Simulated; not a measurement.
# Sr_i (6-fold void) (0) in a 56-atom cell of SrAl2S4 (Cccm), part 2 of 2

How does the lattice of SrAl2S4 (Cccm) respond to Sr_i (6-fold void) at charge 0, and which states lie at the filling edge? The model is a cell of 56 host atoms with 1 Sr put in.

Plane-wave PAW DFT, PBEsol; relaxation and single points of a defect supercell.

So far: The structure; Relaxation, PBEsol.

## (3) Levels and charges at this geometry

Level of this step: plane-wave PAW DFT, PBEsol; single point of a neutral defect supercell on the structure relaxed with PBEsol.

The relaxed structure is kept and the sampling changed to a 2×2×2 shifted mesh. This run also reports how far each state near the gap is spread.

The sampling is now a 2×2×2 shifted mesh.

q0.point/input.yaml reads:

```yaml
crystal:
  checkpoint: "../q0.relax.run"
  host: checkpoint
basis:
  ecutwfc: 420
  xc_grid: 2
hamiltonian:
  xc: pbesol
kpoints:
  mp_grid: { grid: [2, 2, 2], shift: [0.5, 0.5, 0.5] }
scf:
  occupations: { method: fermi_dirac, width: 0.01 }
  max_iter: 100
output:
  forces: true
  eigenvalues: true
  charged_corrections:
    epsilon: [5.15, 4.65, 4.64]
    static_epsilon: [9.32, 8.46, 7.92]
    defect_position: [0.356364, 0.370336, 0.129664]
  eigenstates: { localisation: true }
  populations: true
  band_densities: [{ bands: [v1, v1] }, { bands: [c1, c1] }]
  write_density: true
  write_potential: true
  volumetric_format: npy
checkpoint:
  read: "../q0.relax.run"
  write: "../q0.point.run"
  compress: false
  write_wavefunctions: false
  write_every: 100000
```

On the command line:

```sh
> dft run input.yaml --threads 4 --pin off --max-ram 7536MiB --backend cpu --events-out ev --progress --plain --runs-dir out
```

Numbers of over 12 decimals in the logs are rounded to 6 here.

Log:

```text
[...]
crystal.checkpoint: the structure is that of <dir>, a `relax` run, at its step 9: its result, under pbesol at a charge of 0 e; 57 atoms read, 0 with a starting moment; crystal.structure_sha256 for this input is
[...]
Crystal: 57 atoms, lattice volume = 1277.713 Å³
Basis set: ecut = 420 eV, 24919 PW (Γ), exchange–correlation on 200×162×160 points (8 copies of the dense FFT grid, shifted against one another)
Bands: 222, of which v1, the nominal top of the filled ones, is band 165 counted from 1 (164 counted from 0)
Symmetry: 1 space group operations
[...]
k-points: 4 of 8 (time reversal used)
[...]
Stability of the state it starts from, as read at its close in the unpolarized treatment: not read negative (Ritz values of 1 − χ₀K, real part plus size of imaginary part, from 1.0 to 1.2, by its mixing steps under no symmetry)
[...]
iter 1 solved again at ethr=5.50e-6 eV; its pass at ethr=3.10e-3 eV (dr2=1.81e-2 eV) is discarded
SCF iter   1: F=—  HF=-68220.878951 eV  |F-HF|=—  |Δ(HF+E_count)|=         —  Δρ=7.36e-4  dr2=3.08e-2  ethr=5.50e-6  ⟨swp⟩=9.2  Hψ=7991  notcnv=0
eigensolver tolerance schedule calibrated: the retry pair's looser diagonalisation under-reported the residual by θ = 0.41 (0.15/decade); [...]
[...]
SCF iter   2: F=—  HF=-68220.873936 eV  |F-HF|=—  |Δ(HF+E_count)|=   5.02e-3  Δρ=3.56e-4  dr2=3.73e-3  ethr=4.17e-6  ⟨swp⟩=5.2  Hψ=1607  notcnv=0
[...]
SCF iter   8: F=-68220.874135 eV  HF=-68220.874135 eV  |F-HF|=1.36e-8  |Δ(HF+E_count)|=   2.20e-7  Δρ=8.52e-7  dr2=3.11e-8  ethr=1.35e-11  ⟨swp⟩=17.2  Hψ=7995  notcnv=0
SCF 1 converged in 8 iterations: F = -68220.874135 eV  dr2 = 3.11e-8
[...]
SCF converged after 8 iterations
Free energy (F): -68220.874135 eV
[...]
Internal energy: -68220.873763 eV  (E = F + TS)
E sigma→0 (E₀):  -68220.873949 eV
Entropy (-TS):   -0.000372 eV (-0.007 meV/atom)
Fermi energy:    8.613352 eV
[...]
--- Forces (eV/Å), atoms counted from 1 ---
  atom   1  Sr    -0.01268904     0.01571495    -0.00051981
  atom   2  Sr    -0.01060990    -0.02232908     0.02694078
  [... 18 atoms left out ...]
  atom  21  Al     0.02201399     0.04985465     0.08248694
  [... 3 atoms left out ...]
  atom  25  S      0.04114336    -0.01936052     0.06995548
  [... 6 atoms left out ...]
  atom  32  S     -0.00353638    -0.01057194     0.03005810
  atom  33  S     -0.02186764    -0.01319463    -0.04646387
  [... 3 atoms left out ...]
  atom  37  S     -0.03715502    -0.00572634    -0.04443274
  [... 11 atoms left out ...]
  atom  49  S     -0.00453619    -0.04225761    -0.00666498
  [... 1 atom left out ...]
  atom  51  S      0.05479428     0.01095578    -0.00252585
  [... 1 atom left out ...]
  atom  53  S      0.00489505     0.01095630    -0.01505384
  atom  54  S     -0.04588310    -0.05925158    -0.00202092
  [... 2 atoms left out ...]
  atom  57  Sr     0.00511560     0.03343394    -0.02593593
  max |Σ_I F_I| component: 5.22e-6 eV/Å
--- Band table (eV) ---
[...]
[... further k-points left out ...]
--- Löwdin populations: 57 sites ---
  site symbol       q [e]
     0     Sr      8.3263
     1     Sr      8.3253
  [... 18 atoms left out ...]
    20     Al      2.5194
  [... 3 atoms left out ...]
    24      S      6.5838
  [... 6 atoms left out ...]
    31      S      6.5859
    32      S      6.5819
  [... 3 atoms left out ...]
    36      S      6.5845
  [... 11 atoms left out ...]
    48      S      6.5871
  [... 1 atom left out ...]
    50      S      6.5834
  [... 1 atom left out ...]
    52      S      6.5844
    53      S      6.5875
  [... 2 atoms left out ...]
    56     Sr      8.4066
  spilling = 0.014733 (of n_electrons = 330.000000)
--- Band densities, each state counted as filled ---
  window                                       electrons  max residual (eV)  cut levels
  bands: [v1, v1]                               2.000000             2.6e-9           0
  bands: [c1, c1]                               2.000000             1.3e-4           0
```

The job ended after 49 s (4 threads of Intel Xeon 6975P-C (Granite Rapids), shared host; peak memory 4.9 GiB; 2.9 min of CPU time).

In the SCF lines HF is the Harris–Foulkes energy and dr2 the Hartree energy of the density residual, in eV; the loop may stop once dr2 is under the threshold and the program's other checks hold. Hψ counts applications of the Hamiltonian.

Under PBEsol at a 2×2×2 shifted mesh the largest force component on this structure is 0.09 eV/Å.

From eigenstates.tsv, first k-point; energies on the run's zero. The participation number counts the atoms that a state is spread over, of 57; bands count from 0.

```csv
spin,band,energy (eV),occupation,participation,largest share on,share
both,159,4.460,2.00,36.5,S48,0.04
both,160,4.520,2.00,36.1,S39,0.05
both,161,4.553,2.00,33.6,S41,0.05
both,162,4.576,2.00,36.4,S45,0.04
both,163,4.590,2.00,37.6,S26,0.04
both,164,8.362,2.00,16.6,Sr57,0.13
both,165,8.682,0.00,40.0,Sr4,0.07
both,166,8.807,0.00,47.6,Al17,0.04
both,167,8.831,0.00,51.0,Sr2,0.04
both,168,8.848,0.00,48.4,Sr3,0.05
both,169,8.921,0.00,48.0,Sr2,0.06
```

Under PBEsol at the first k-point of a 2×2×2 shifted mesh, the highest filled state is spread over 17 of 57 atoms, and the lowest empty one, 0.32 eV above it, is spread over 40 of 57 atoms.

Valence electrons by atom (Löwdin), nearest atoms first, with the excess over far atoms of the same element, which can also hold differences between inequivalent host sites (the log counts sites from 0):

```csv
atom,distance from the centre (Å),electrons,excess
Sr57,0.28,8.407,0.080
S33,2.87,6.582,0.020
S49,2.89,6.587,0.025
S37,2.98,6.584,0.023
S54,3.03,6.588,0.026
S51,3.14,6.583,0.021
S53,3.27,6.584,0.022
S25,3.27,6.584,0.022
```

Smooth density of the highest filled band in the ac plane at fractional y = 0.370, through the centre, with atoms of Sr and Al and S within 0.45 Å of it.

Values in units of 1e-2 Å⁻³, 13 rows by 16 columns, each cell a mean:
```
0.0 0.2 0.2 0.2 0.1 0.1 0.1 0.4 0.1 0.1 0.2 0.5 0.3 0.1 0.1 0.0
0.0 0.0 0.1 0.1 0.0 0.1 0.1 0.1 0.1 0.0 0.1 0.3 0.2 0.1 0.1 0.1
0.0 0.1 0.1 0.1 0.0 0.0 0.1 0.2 0.1 0.0 0.0 0.0 0.1 0.1 0.0 0.1
0.0 0.2 0.4 0.2 0.1 0.1 0.0 0.1 0.3 0.2 0.1 0.0 0.0 0.1 0.1 0.0
0.0 0.0 0.1 0.2 0.1 0.1 0.0 0.0 0.1 0.1 0.1 0.1 0.1 0.1 0.1 0.0
0.0 0.0 0.1 0.1 0.0 0.0 0.0 0.0 0.0 0.0 0.1 0.4 0.3 0.1 0.1 0.0
0.0 0.1 0.1 0.1 0.0 0.0 0.0 0.1 0.0 0.0 0.1 0.2 0.2 0.2 0.1 0.0
0.0 0.1 0.1 0.0 0.0 0.0 0.0 0.1 0.1 0.0 0.1 0.1 0.1 0.0 0.0 0.0
0.1 0.1 0.1 0.0 0.1 0.0 0.1 0.3 0.4 0.2 0.1 0.1 0.0 0.0 0.1 0.2
0.1 0.1 0.1 0.1 0.1 0.1 0.1 0.1 0.3 0.4 0.2 0.0 0.0 0.0 0.1 0.1
0.2 0.1 0.2 0.2 0.4 0.8 0.7 0.3 0.1 0.2 0.3 0.1 0.0 0.0 0.1 0.0
0.1 0.2 0.1 0.3 0.4 1.4 1.1 0.9 0.3 0.2 0.1 0.3 0.1 0.1 0.1 0.0
0.0 0.1 0.1 0.1 0.2 0.1 0.2 0.2 0.1 0.2 0.2 0.5 0.2 0.1 0.0 0.0
```
Columns run along a (14.7 Å), rows up along c (11.9 Å). Atoms in or near the plane, at fractional coordinates: Sr at (0.87, 0.13), Sr at (0.88, 0.63), Al at (0.62, 0.12), Al at (0.62, 0.62), Al at (0.13, 0.13), Al at (0.13, 0.63), S at (0.67, 0.41), S at (0.16, 0.43), S at (0.16, 0.92), S at (0.92, 0.34), S at (0.92, 0.83), S at (0.42, 0.83), Sr at (0.37, 0.12).

Smooth density of the lowest empty band in the ac plane at fractional y = 0.370, through the centre, with atoms of Sr and Al and S within 0.45 Å of it.

Values in units of 1e-3 Å⁻³, 13 rows by 16 columns, each cell a mean:
```
0.5 1.3 1.6 1.2 1.5 1.8 1.4 0.7 2.1 2.1 1.1 0.7 0.6 0.7 0.7 0.3
0.8 0.6 1.5 1.6 0.5 0.5 1.4 1.3 1.0 1.0 2.1 2.5 0.4 0.5 0.6 1.2
1.4 1.9 1.1 1.8 1.8 1.6 5.1 4.3 0.9 0.6 0.5 1.2 0.9 0.9 1.3 1.7
1.3 3.0 3.4 1.1 1.7 2.2 2.2 1.4 2.5 3.4 1.5 0.8 0.9 1.2 1.4 1.0
2.6 3.2 2.6 2.6 1.1 2.1 2.0 0.8 3.2 5.4 2.0 1.8 1.8 3.2 4.0 2.4
0.8 2.2 2.7 4.4 1.4 1.6 2.3 1.6 0.9 3.8 1.9 2.2 2.0 2.6 1.6 1.6
0.7 1.9 1.8 2.4 1.5 1.4 2.4 1.9 1.6 1.9 1.0 1.2 1.7 1.1 0.7 0.9
0.7 1.4 1.8 2.4 1.0 0.8 3.6 2.1 0.7 2.2 1.4 1.0 0.8 0.5 0.9 0.9
0.4 1.0 1.6 1.1 0.8 1.2 1.6 2.3 0.5 0.6 0.7 0.6 0.4 0.5 2.1 2.8
1.5 3.9 3.6 3.2 1.9 1.9 3.1 1.9 0.9 1.6 1.3 1.1 0.7 0.7 1.0 0.8
2.7 3.6 5.1 3.6 4.9 4.1 4.8 1.5 1.1 1.6 1.6 0.8 1.2 1.5 1.7 0.6
1.1 2.1 1.4 2.3 1.9 2.9 2.0 2.6 1.8 2.4 1.2 1.4 0.6 0.9 0.8 0.6
0.3 0.8 1.1 2.7 2.9 3.7 2.7 3.4 2.4 1.7 1.8 2.3 1.2 1.3 0.9 1.0
```
Columns run along a (14.7 Å), rows up along c (11.9 Å). Atoms in or near the plane, at fractional coordinates: Sr at (0.87, 0.13), Sr at (0.88, 0.63), Al at (0.62, 0.12), Al at (0.62, 0.62), Al at (0.13, 0.13), Al at (0.13, 0.63), S at (0.67, 0.41), S at (0.16, 0.43), S at (0.16, 0.92), S at (0.92, 0.34), S at (0.92, 0.83), S at (0.42, 0.83), Sr at (0.37, 0.12).

Valence density in the ac plane at fractional y = 0.370, through the centre, with atoms of Sr and Al and S within 0.45 Å of it. It is the smooth field of the valence electrons, not physical close to the nuclei.

Ten even steps from '0' (0.0 e/Å³) to '9' (2.6 e/Å³), each cell a mean:
```
00134342100000000000000133321000000000000
00024323210000011110000123442100000011100
00001344310000013332000002343200000123321
10000122210000013443210000122110000024443
31000000000000001334420000000000000012334
32100000000000000123331000000000000001233
22100000000000000001121100000000123310011
00100000000000000000001000000000158973000
00000000000000000000000000000000038878410
00000000000000000000000000000000003899720
00011110000000000000000011100000000146530
00123321000000000000000122210000000001110
00124343100000000000000134431000000000000
00013323310000001000000124333100000111100
00001334320000012321000012344210000133321
10000012221000013443100000123210000124443
21000000000000002344310000001110000013344
32100000000000000123321000000000000001233
11100000000013310001221100000000123210011
01000000000037984100011000000000158962000
00000000000016979610000000000000038888300
00000000000002699941000000000000014889720
00111100000000136741000011000000000257620
00123321000000001111000122210000000001110
```
Columns run along a (14.7 Å), rows up along c (11.9 Å). Atoms in or near the plane, at fractional coordinates: Sr at (0.87, 0.13), Sr at (0.88, 0.63), Al at (0.62, 0.12), Al at (0.62, 0.62), Al at (0.13, 0.13), Al at (0.13, 0.63), S at (0.67, 0.41), S at (0.16, 0.43), S at (0.16, 0.92), S at (0.92, 0.34), S at (0.92, 0.83), S at (0.42, 0.83), Sr at (0.37, 0.12).

From the caveats of place-levels on the PBEsol run of this state at a 2×2×2 shifted mesh, each cut to its opening words:

- charge 0: its displacements don't fall off away from the defect: farther atoms stand 0.076 Å off the host's places

## (4) What came out

| Item | Value |
| --- | --- |
| charge | 0 |
| total moment | none, the run has no spin polarisation |
| energy gained in the first finished relaxation of this state as set up | 2.14 eV, from the start as set up |
| largest displacement from the places given at the start | 0.61 Å |
| neighbours of Sr57 | S 3.05, S 3.07, S 3.08, S 3.09, S 3.10, S 3.11, S 3.13, S 3.13 Å |
| highest filled state at the first k-point | spread over 17 of 57 atoms |
| lowest empty state at the first k-point | 0.32 eV above it, spread over 40 of 57 atoms |

At charge 0 the cell relaxes by 2.14 eV from its start (a figure that depends in part on that start) in its first finished relaxation; after the last one (PBEsol) atoms stand up to 0.61 Å from the places given at the start; at the first k-point the highest filled state is spread over 17 of 57 atoms and the lowest empty one lies 0.32 eV above it. place-levels (PBEsol) holds charge 0 at 0 μB (lowest) and 2 μB (0.13 eV over the lowest), and puts (+1/0) at 3.61 eV and (0/−1) at 3.83 eV (with band filling) above the valence top, with a gap of 3.80 eV. The energy fell by 2.135 eV from the randomly displaced start; against the sites as typed, Sr8 ends farthest off, by 0.61 Å, once the mean shift is taken out. What this leaves open: PBEsol makes the gap too small and tends to spread out bound carriers.

[Logs are printed without paths, hosts, clocks, repeated set-up lines and the standing remarks that a program may print on its own settings, such as how far it seeks lower states.]

[Hosts, paths, dates, database ids (printed as entryN), source tags and the programs' standing remarks are cut or masked in the printed files.]

[A defect's name tells the site on which it was built; relaxed atoms can leave that site.]

[For some hosts the program warned that the k-mesh of the response run may be too coarse for force constants and the static dielectric constant; such warnings are not shown here.]
